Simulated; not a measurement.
## Polarisability and absorbance of two-dimensional MoSeS (model structure)

Aim: how much light one layer of MoSeS (model structure) absorbs, and at which energies. The structure is a model built here, which may or may not match a known phase.

Calculated with an electronic-structure code; DFT, PBE, plane-wave PAW, default files, scalar-relativistic, independent-particle optical response without local fields.

## Step 1: The starting structure

The cell holds 3 atoms: 1 Mo, 1 Se and 1 S. Its edges and angles: a = 3.277 Å, b = 3.277 Å, c = 30.191 Å, α = 90.0°, β = 90.0°, γ = 60.0°. The S of the upper face replaced by Se in a single layer of MoS2. Vacuum lies along c. The height across the vacuum is the one that the program set for its solve, not the one typed.

## Step 2: Relaxation

The structure was built or cut out here, so it is relaxed before any spectrum is computed.

This step: DFT, PBE, plane-wave PAW, default files, scalar-relativistic, relaxation.

File input.yaml:

```yaml
crystal:
  lattice:
    - [3.2771978, 0.0, 0.0]
    - [1.6385989, 2.83813655, 0.0]
    - [0.0, 0.0, 19.08115]
  atoms:
    - { symbol: Mo, position: [0.66666667, 0.66666667, 0.50016713] }
    - { symbol: Se, position: [0.0, 0.0, 0.58373247] }
    - { symbol: S, position: [0.0, 0.0, 0.41626753] }
  periodic: [true, true, false]
kpoints:
  mp_grid: { grid: [9, 9, 1] }
scf:
  occupations: { method: fermi_dirac, width: 0.05 }
hamiltonian:
  xc: pbe
  pseudopotentials: { kind: paw }
output:
  forces: true
  stress: true
relax:
  f_tol: 0.02
  max_steps: 50
  cell: {}
```

Started as:

```
$ dft run input.yaml --threads 4 --pin off --max-ram 8192MiB --backend cpu --events-out ev --progress --plain --runs-dir out
```

Numbers of over 12 decimals in the logs are rounded to 6 here.

Output:

```text
Warning: crystal.periodic: the lattice vector that does not repeat stood 0.000° off the slab's normal, 19.081 Å along it as the deck builds it. The run solves the slab on a vector along the normal, 30.191 Å long, with every atom where it was (on the deck's vector they left 15.89 Å outside them, and the widest stretch free of ions among them is 1.60 Å). A fractional position that the run reports is one of the run's ce [...]
crystal.periodic: the lattice vector that does not repeat stood 0.000° off the slab's normal, 19.081 Å along it as the deck builds it. The run solves the slab on a vector along the normal, 30.191 Å long, with every atom where it was (on the deck's vector they left 15.89 Å outside them, and the widest stretch free of ions among them is 1.60 Å). A fractional position that the run reports is one of the run's cell, which [...]
Engine: dft, aarch64-unknown-linux-gnu
Pseudopotentials: kind: paw
Pseudopotential: Mo, paw, valence charge 14, recommended cutoff 420 eV (normal), Mo.paw
Pseudopotential: Se, paw, valence charge 16, recommended cutoff 420 eV (normal), Se.paw
Pseudopotential: S, paw, valence charge 6, recommended cutoff 420 eV (normal), S.paw
Functional definition: PBE
  parameter kappa = 0.804
  parameter beta = 0.066725
  exchange = pbe_x(kappa = kappa, mu = beta*pi^2/3)
  correlation = pbe_c(beta = beta)
Crystal: 3 atoms, lattice volume = 280.809 Å³
Basis set: ecut = 420 eV, 5561 PW (Γ), exchange–correlation on 48×48×432 points (8 copies of the dense FFT grid, shifted against one another)
Bands: 22, of which v1, the nominal top of the filled ones, is band 18 counted from 1 (17 counted from 0)
Symmetry: 6 space group operations
Space group: P3m1 (ITA 156), of the structure as read, at distance tolerance 6.5e-5 Å
k-points: 12 of 81 (time reversal used)
Non-local potential: Mo, projectors of the file, l = 0: 3, l = 1: 2, l = 2: 2, l = 3: 1
Non-local potential: Se, projectors of the file, l = 0: 2, l = 1: 2, l = 2: 3, l = 3: 1
Non-local potential: S, projectors of the file, l = 0: 2, l = 1: 2, l = 2: 2
PAW form: soft (Blöchl's): semilocal exchange-correlation on the pseudo side does not see the compensation charge
PAW one-centre angular grid: Mo, 590 points (default); XC on 64 Gauss nodes
PAW one-centre angular grid: Se, 590 points (default); XC on 64 Gauss nodes
PAW one-centre angular grid: S, 110 points (default); XC on 64 Gauss nodes
Initial density: superposition of atomic densities (neutral atoms: chi_scale 0, normalization atom), corrected by the library's trained network
Initial wavefunctions: pseudopotential atomic-orbital guess
Functional: x = pbe(κ = 0.804, μ = 0.219515), c = pbe(β = 0.066725)
SCF iter   1: F=—  HF=-11329.377720 eV  |F-HF|=—  |Δ(HF+E_count)|=         —  Δρ=2.86e-3  dr2=1.52e-1  ethr=1.77e-3  ⟨swp⟩=13.5  Hψ=2118  notcnv=0
preconditioner: auto → Resta (q_TF=auto, 1.937 Å⁻¹)  ε∞=2.5  [insulator: Δε(μ)=1.463 eV  Ē_g=7.772 eV  σ=0.050 eV  W_gap=1.00  n_scr=18 (ndim 8)  ℏωp=9.4 eV  f_vac=0.769  D(μ)=0.00/eV (n_scr^D=0)  ε∞_Penn≈2.5  vacuum switching on, ρ_ref=4.4e-3 e/Å³]
SCF iter   2: F=—  HF=-11329.401920 eV  |F-HF|=—  |Δ(HF+E_count)|=   2.42e-2  Δρ=3.62e-3  dr2=3.49e-1  ethr=4.22e-4  ⟨swp⟩=4.2  Hψ=615  notcnv=0  recentre
SCF iter   3: F=—  HF=-11329.370536 eV  |F-HF|=—  |Δ(HF+E_count)|=   3.14e-2  Δρ=1.42e-3  dr2=4.52e-3  ethr=4.22e-4  ⟨swp⟩=3.2  Hψ=410  notcnv=0
SCF iter   4: F=—  HF=-11329.373807 eV  |F-HF|=—  |Δ(HF+E_count)|=   3.27e-3  Δρ=4.50e-4  dr2=1.82e-3  ethr=1.25e-5  ⟨swp⟩=3.5  Hψ=537  notcnv=0
SCF iter   5: F=—  HF=-11329.373632 eV  |F-HF|=—  |Δ(HF+E_count)|=   1.75e-4  Δρ=1.76e-4  dr2=1.74e-4  ethr=5.05e-6  ⟨swp⟩=2.7  Hψ=351  notcnv=0
SCF iter   6: F=—  HF=-11329.373610 eV  |F-HF|=—  |Δ(HF+E_count)|=   2.23e-5  Δρ=7.65e-5  dr2=1.60e-5  ethr=4.84e-7  ⟨swp⟩=3.2  Hψ=466  notcnv=0
SCF iter   7: F=—  HF=-11329.373606 eV  |F-HF|=—  |Δ(HF+E_count)|=   4.43e-6  Δρ=1.44e-5  dr2=9.36e-7  ethr=4.44e-8  ⟨swp⟩=3.0  Hψ=574  notcnv=0
SCF iter   8: F=—  HF=-11329.373605 eV  |F-HF|=—  |Δ(HF+E_count)|=   4.27e-7  Δρ=5.63e-6  dr2=8.29e-8  ethr=2.78e-10  ⟨swp⟩=5.7  Hψ=1615  notcnv=0
SCF iter   9: F=-11329.373605 eV  HF=-11329.373605 eV  |F-HF|=1.14e-8  |Δ(HF+E_count)|=   1.02e-7  Δρ=1.85e-6  dr2=1.26e-8  ethr=2.30e-10  ⟨swp⟩=5.4  Hψ=1058  notcnv=0
SCF 1 converged in 9 iterations: F = -11329.373605 eV  dr2 = 1.26e-8
  greatest PAW one-centre occupation: 1.000 electrons in one spin orbital (limit 2), on the Se atom at site 1 (counted from 0), in its partial waves of l = 2
relax step   1: F+E_penalty+E_count = -11329.37360508 eV  Δ(F+E_penalty+E_count) = +0.000e0 eV  max|allowed force component| = 2.528e0 eV/Å  Δτ_max = 0.0000 Å  P = -0.395 N/m  Ω = 280.809 Å³  fix = [c, alpha, beta]  reactions: c -0.000 N/m  (9 SCF iters, dr2 threshold 1.00e-7 eV, accepted)
Crystal: 3 atoms, lattice volume = 274.594 Å³
Basis set: ecut = 420 eV, 5465 PW (Γ), exchange–correlation on 48×48×432 points (8 copies of the dense FFT grid, shifted against one another)
Initial density: handed on by an earlier stage of this run
Initial wavefunctions: those handed on with the density
iter 1 solved again at ethr=2.21e-4 eV; its pass at ethr=3.10e-3 eV (dr2=7.97e-2 eV) is discarded
SCF iter   1: F=—  HF=-11329.471765 eV  |F-HF|=—  |Δ(HF+E_count)|=         —  Δρ=4.21e-3  dr2=8.10e-2  ethr=2.21e-4  ⟨swp⟩=2.3  Hψ=2181  notcnv=0
preconditioner: auto → Resta (q_TF=auto, 1.945 Å⁻¹)  ε∞=2.5  [insulator: Δε(μ)=1.628 eV  Ē_g=7.779 eV  σ=0.050 eV  W_gap=1.00  n_scr=18 (ndim 8)  ℏωp=9.5 eV  f_vac=0.765  D(μ)=0.00/eV (n_scr^D=0)  ε∞_Penn≈2.5  vacuum switching on, ρ_ref=4.4e-3 e/Å³]
SCF iter   2: F=—  HF=-11329.472487 eV  |F-HF|=—  |Δ(HF+E_count)|=   7.23e-4  Δρ=2.60e-3  dr2=1.53e-1  ethr=2.21e-4  ⟨swp⟩=3.4  Hψ=456  notcnv=0
SCF iter   3: F=—  HF=-11329.460997 eV  |F-HF|=—  |Δ(HF+E_count)|=   1.15e-2  Δρ=1.73e-3  dr2=1.22e-2  ethr=2.21e-4  ⟨swp⟩=2.8  Hψ=400  notcnv=0
SCF iter   4: F=—  HF=-11329.461445 eV  |F-HF|=—  |Δ(HF+E_count)|=   4.48e-4  Δρ=9.95e-4  dr2=5.52e-3  ethr=3.40e-5  ⟨swp⟩=2.3  Hψ=510  notcnv=0
SCF iter   5: F=—  HF=-11329.460931 eV  |F-HF|=—  |Δ(HF+E_count)|=   5.15e-4  Δρ=4.46e-4  dr2=3.59e-4  ethr=1.53e-5  ⟨swp⟩=2.6  Hψ=338  notcnv=0
SCF iter   6: F=—  HF=-11329.460942 eV  |F-HF|=—  |Δ(HF+E_count)|=   1.19e-5  Δρ=1.68e-4  dr2=2.41e-4  ethr=9.96e-7  ⟨swp⟩=4.0  Hψ=676  notcnv=0
SCF iter   7: F=—  HF=-11329.460908 eV  |F-HF|=—  |Δ(HF+E_count)|=   3.43e-5  Δρ=6.37e-5  dr2=2.97e-5  ethr=6.70e-7  ⟨swp⟩=2.2  Hψ=319  notcnv=0
SCF iter   8: F=—  HF=-11329.460905 eV  |F-HF|=—  |Δ(HF+E_count)|=   2.72e-6  Δρ=9.64e-6  dr2=3.40e-7  ethr=8.33e-10  ⟨swp⟩=7.2  Hψ=1748  notcnv=0
SCF iter   9: F=-11329.460905 eV  HF=-11329.460905 eV  |F-HF|=1.59e-8  |Δ(HF+E_count)|=   6.32e-9  Δρ=2.60e-6  dr2=4.07e-8  ethr=8.33e-10  ⟨swp⟩=6.0  Hψ=1106  notcnv=0
SCF 2 converged in 9 iterations: F = -11329.460905 eV  dr2 = 4.07e-8
relax step   2: F+E_penalty+E_count = -11329.46090539 eV  Δ(F+E_penalty+E_count) = -8.730e-2 eV  max|allowed force component| = 1.107e0 eV/Å  Δτ_max = 0.0902 Å  P = -0.161 N/m  Ω = 274.594 Å³  energy of the carried Pulay correction = +1.526e-4 eV  fix = [c, alpha, beta]  reactions: c -0.000 N/m  (9 SCF iters, dr2 threshold 3.00e-7 eV, accepted)
Crystal: 3 atoms, lattice volume = 277.516 Å³
Basis set: ecut = 420 eV, 5513 PW (Γ), exchange–correlation on 48×48×432 points (8 copies of the dense FFT grid, shifted against one another)
iter 1 solved again at ethr=2.19e-5 eV; its pass at ethr=3.10e-3 eV (dr2=7.87e-3 eV) is discarded
SCF iter   1: F=—  HF=-11329.494759 eV  |F-HF|=—  |Δ(HF+E_count)|=         —  Δρ=1.48e-3  dr2=7.50e-3  ethr=2.19e-5  ⟨swp⟩=3.6  Hψ=2123  notcnv=0
preconditioner: auto → Resta (q_TF=auto, 1.941 Å⁻¹)  ε∞=2.5  [insulator: Δε(μ)=1.493 eV  Ē_g=7.779 eV  σ=0.050 eV  W_gap=1.00  n_scr=18 (ndim 8)  ℏωp=9.5 eV  f_vac=0.768  D(μ)=0.00/eV (n_scr^D=0)  ε∞_Penn≈2.5  vacuum switching on, ρ_ref=4.4e-3 e/Å³]
SCF iter   2: F=—  HF=-11329.494469 eV  |F-HF|=—  |Δ(HF+E_count)|=   2.90e-4  Δρ=8.33e-4  dr2=9.32e-3  ethr=2.08e-5  ⟨swp⟩=2.2  Hψ=400  notcnv=0
SCF iter   3: F=—  HF=-11329.493735 eV  |F-HF|=—  |Δ(HF+E_count)|=   7.34e-4  Δρ=5.61e-4  dr2=1.52e-3  ethr=2.08e-5  ⟨swp⟩=2.2  Hψ=322  notcnv=0
SCF iter   4: F=—  HF=-11329.493726 eV  |F-HF|=—  |Δ(HF+E_count)|=   8.91e-6  Δρ=3.36e-4  dr2=6.22e-4  ethr=4.23e-6  ⟨swp⟩=2.8  Hψ=406  notcnv=0
SCF iter   5: F=—  HF=-11329.493667 eV  |F-HF|=—  |Δ(HF+E_count)|=   5.90e-5  Δρ=1.19e-4  dr2=3.01e-5  ethr=1.73e-6  ⟨swp⟩=2.4  Hψ=357  notcnv=0
SCF iter   6: F=—  HF=-11329.493682 eV  |F-HF|=—  |Δ(HF+E_count)|=   1.51e-5  Δρ=2.55e-5  dr2=3.79e-6  ethr=8.36e-8  ⟨swp⟩=3.9  Hψ=625  notcnv=0
SCF iter   7: F=-11329.493682 eV  HF=-11329.493682 eV  |F-HF|=1.36e-7  |Δ(HF+E_count)|=   3.91e-8  Δρ=7.16e-6  dr2=1.95e-7  ethr=8.33e-10  ⟨swp⟩=6.1  Hψ=1508  notcnv=0
SCF 3 converged in 7 iterations: F = -11329.493682 eV  dr2 = 1.95e-7
relax step   3: F+E_penalty+E_count = -11329.49368233 eV  Δ(F+E_penalty+E_count) = -3.278e-2 eV  max|allowed force component| = 1.293e-1 eV/Å  Δτ_max = 0.0407 Å  P = -0.341 N/m  Ω = 277.516 Å³  energy of the carried Pulay correction = +8.041e-5 eV  fix = [c, alpha, beta]  reactions: c -0.000 N/m  (7 SCF iters, dr2 threshold 3.00e-7 eV, accepted)
[...]
relax step   4: F+E_penalty+E_count = -11329.49427754 eV  Δ(F+E_penalty+E_count) = -5.952e-4 eV  max|allowed force component| = 5.732e-2 eV/Å  Δτ_max = 0.0056 Å  P = +0.032 N/m  Ω = 276.057 Å³  energy of the carried Pulay correction = +1.163e-4 eV  fix = [c, alpha, beta]  reactions: c +0.000 N/m  (6 SCF iters, dr2 threshold 3.00e-7 eV, accepted)
[...]
relax step   5: F+E_penalty+E_count = -11329.49438224 eV  Δ(F+E_penalty+E_count) = -1.047e-4 eV  max|allowed force component| = 2.354e-2 eV/Å  Δτ_max = 0.0039 Å  P = +0.057 N/m  Ω = 276.296 Å³  energy of the carried Pulay correction = +1.104e-4 eV  fix = [c, alpha, beta]  reactions: c +0.000 N/m  (6 SCF iters, dr2 threshold 2.05e-7 eV, accepted)
[...]
relax step   6: F+E_penalty+E_count = -11329.49440275 eV  Δ(F+E_penalty+E_count) = -2.051e-5 eV  max|allowed force component| = 1.279e-4 eV/Å  Δτ_max = 0.0010 Å  P = +0.001 N/m  Ω = 276.374 Å³  energy of the carried Pulay correction = +1.085e-4 eV  fix = [c, alpha, beta]  reactions: c +0.000 N/m  (5 SCF iters, dr2 threshold 3.46e-8 eV, accepted)
Initial wavefunctions: pseudopotential atomic-orbital guess (no wavefunctions were taken with the density)
iter 1 solved again at ethr=1.09e-7 eV; its pass at ethr=3.10e-3 eV (dr2=3.93e-5 eV) is discarded
SCF iter   1: F=—  HF=-11329.494274 eV  |F-HF|=—  |Δ(HF+E_count)|=         —  Δρ=1.05e-5  dr2=5.44e-8  ethr=1.09e-7  ⟨swp⟩=6.8  Hψ=3439  notcnv=0
preconditioner: auto → Resta (q_TF=auto, 1.942 Å⁻¹)  ε∞=2.5  [insulator: Δε(μ)=1.555 eV  Ē_g=7.811 eV  σ=0.050 eV  W_gap=1.00  n_scr=18 (ndim 8)  ℏωp=9.5 eV  f_vac=0.767  D(μ)=0.00/eV (n_scr^D=0)  ε∞_Penn≈2.5  vacuum switching on, ρ_ref=4.4e-3 e/Å³]
SCF iter   2: F=—  HF=-11329.494287 eV  |F-HF|=—  |Δ(HF+E_count)|=   1.30e-5  Δρ=5.24e-6  dr2=2.69e-8  ethr=1.51e-10  ⟨swp⟩=4.3  Hψ=709  notcnv=0
SCF iter   3: F=—  HF=-11329.494287 eV  |F-HF|=—  |Δ(HF+E_count)|=   1.06e-8  Δρ=2.97e-6  dr2=3.77e-8  ethr=7.49e-11  ⟨swp⟩=3.7  Hψ=551  notcnv=0
SCF iter   4: F=—  HF=-11329.494287 eV  |F-HF|=—  |Δ(HF+E_count)|=   1.52e-9  Δρ=9.15e-7  dr2=1.54e-9  ethr=7.49e-11  ⟨swp⟩=2.4  Hψ=332  notcnv=0
SCF iter   5: F=—  HF=-11329.494287 eV  |F-HF|=—  |Δ(HF+E_count)|=  8.97e-10  Δρ=4.02e-7  dr2=2.33e-9  ethr=4.29e-12  ⟨swp⟩=3.3  Hψ=478  notcnv=0
SCF iter   6: F=-11329.494287 eV  HF=-11329.494287 eV  |F-HF|=1.95e-10  |Δ(HF+E_count)|=  8.37e-11  Δρ=1.14e-7  dr2=1.67e-11  ethr=1.00e-12  ⟨swp⟩=10.4  Hψ=2003  notcnv=0
SCF 7 converged in 6 iterations: F = -11329.494287 eV  dr2 = 1.67e-11
relax step   7: F+E_penalty+E_count = -11329.49428711 eV  Δ(F+E_penalty+E_count) = +1.156e-4 eV  max|allowed force component| = 1.006e-4 eV/Å  Δτ_max = 0.0000 Å  P = +0.001 N/m  Ω = 276.374 Å³  fix = [c, alpha, beta]  reactions: c +0.000 N/m  stress off target by 1.14e-3 N/m on what of the cell is left free  SCF on the basis re-selected at this cell (its energy is not comparable with the rows above)  (6 SCF iters)
basis re-selected at this cell: Δ(F+E_penalty+E_count) = +1.156e-4 eV, ΔP = +0.000 N/m vs the last step (what re-selecting the basis moved, of the pressure what is left beyond the Pulay correction that the steps carried, after the strain that the cell walked since its last selection, with what the two solves' SCF thresholds leave and, on support functions, any second-order correction that the steps lacked; it is no m [...]
SCF converged after 6 iterations
Free energy (F): -11329.494287 eV
Harris-Foulkes:  -11329.494287 eV  (|F-HF|=1.95e-10)
Internal energy: -11329.494287 eV  (E = F + TS)
E sigma→0 (E₀):  -11329.494287 eV
Entropy (-TS):   -0.000000 eV (-0.000 meV/atom)
Fermi energy:    -4.852134 eV
--- Per-component energies (eV) ---
  E_band       = -1096.952485
  E_kinetic    = 666.469252
  E_local      = -81120.441227  (includes V_loc(G=0)·N_el)
  E_nonlocal   = -424.520441
  E_hartree    = 40063.203264
  E_xc         = -385.125370
  E_vxc        = -415.064575  (∫ρ·V_xc dr)
  E_paw        = -5712.751449  (= ΣΔE_a)
  E_vpaw       = 70.198678  (= ΣTr[D̂ρ^β])
  E_aug_tail   = -0.000556  (compensation charges beyond the density's cutoff)
  E_ewald      = 35583.672239
  E_smearing   = -0.000000  (= −TS)
  E_closure    = -0.000000  (closes the sum)
  Σ components = -11329.494287   (vs F -11329.494287, Δ=0.00e0)
--- Forces (eV/Å), atoms counted from 1 ---
  atom   1  Mo     0.00000000     0.00000000    -0.00009267
  atom   2  Se    -0.00000000     0.00000000     0.00010054
  atom   3  S      0.00000000     0.00000000    -0.00000805
  max |Σ_I F_I| component: 1.80e-7 eV/Å
--- 2D stress c σ (N/m, compression-positive) ---
        0.001143      -0.000000       0.000000
       -0.000000       0.001143      -0.000000
        0.000000      -0.000000       0.000000
  P = ½ c Tr σ = 0.0011 N/m
--- Relaxed structure (6 steps of the walk, 6 accepted, 1 SCFs on fresh bases) ---
  F+E_penalty+E_count = -11329.49428711 eV   max|allowed force component| = 1.006e-4 eV/Å   (the final SCF, on the basis selected at the relaxed cell)
  cell:  # Å, volume = 276.3742 Å³
    - [3.251215, 0, 0]
    - [1.625608, 2.815635, 0]
    - [0, 0, 30.190847279762]
  atoms:
    - { symbol: Mo, position: [0.666667, 0.666667, 0.314102] }
    - { symbol: Se, position: [5.496127914751264e-19, -1.6447748635510555e-17, 0.370541] }
    - { symbol: S, position: [1.363530227165395e-19, -1.6447748635510555e-17, 0.263488] }
```

Run time: 13 s. Hardware: 4 threads of Arm Neoverse V2, shared host; peak memory 0.56 GiB.

With the open boundary the program solves in a cell lengthened to 30.2 Å along the normal; volumes below are of that cell.

The steps of the relaxation:

```
step  energy less that of the first step (eV)  largest force component (eV/Å)  volume (Å³)
   1                                   0.0000                          2.5276       280.81
   2                                  -0.0873                          1.1073       274.59
   3                                  -0.1201                          0.1293       277.52
   4                                  -0.1207                          0.0573       276.06
   5                                  -0.1208                          0.0235       276.30
   6                                  -0.1208                          0.0001       276.37
  7*                                  -0.1207                          0.0001       276.37
```

Relaxation steps marked * repeat the geometry before them on a plane-wave basis chosen anew for their cell, so energy and pressure can jump there.

Forces are held to the 6 operations that the run works with; a distortion that breaks them can't arise in this run.

| cell as run | before | after | change |
| --- | --- | --- | --- |
| a (Å) | 3.277 | 3.251 | -0.8 % |
| b (Å) | 3.277 | 3.251 | -0.8 % |

The atoms that moved most (Å, along periodic axes as changes of fractional coordinates times the final cell, across vacuum about the mean position):

| atom | dx | dy | dz | length |
| --- | --- | --- | --- | --- |
| Mo1 | 0.000 | 0.000 | -0.061 | 0.061 |
| Se2 | 0.000 | 0.000 | 0.049 | 0.049 |
| S3 | 0.000 | 0.000 | 0.012 | 0.012 |

Final coordinates:

```
Mo Se S
1.0
     3.25122    0.00000    0.00000
     1.62561    2.81564    0.00000
     0.00000    0.00000   30.19085
Mo Se S
1 1 1
Cartesian
  3.2512 1.8771 9.4830
  0.0000 0.0000 11.1870
  0.0000 0.0000 7.9549
```

The relaxation ends with a largest force component of 1.0e-4 eV/Å.

(Part 1 of 2 ends here.)

[Logs are printed without paths, hosts, clocks, repeated set-up lines and the standing remarks that a program may print on its own settings, such as how far it seeks lower states.]

[Hosts, paths, dates, database ids (printed as entryN), source tags and the programs' standing remarks are cut or masked in the printed files.]
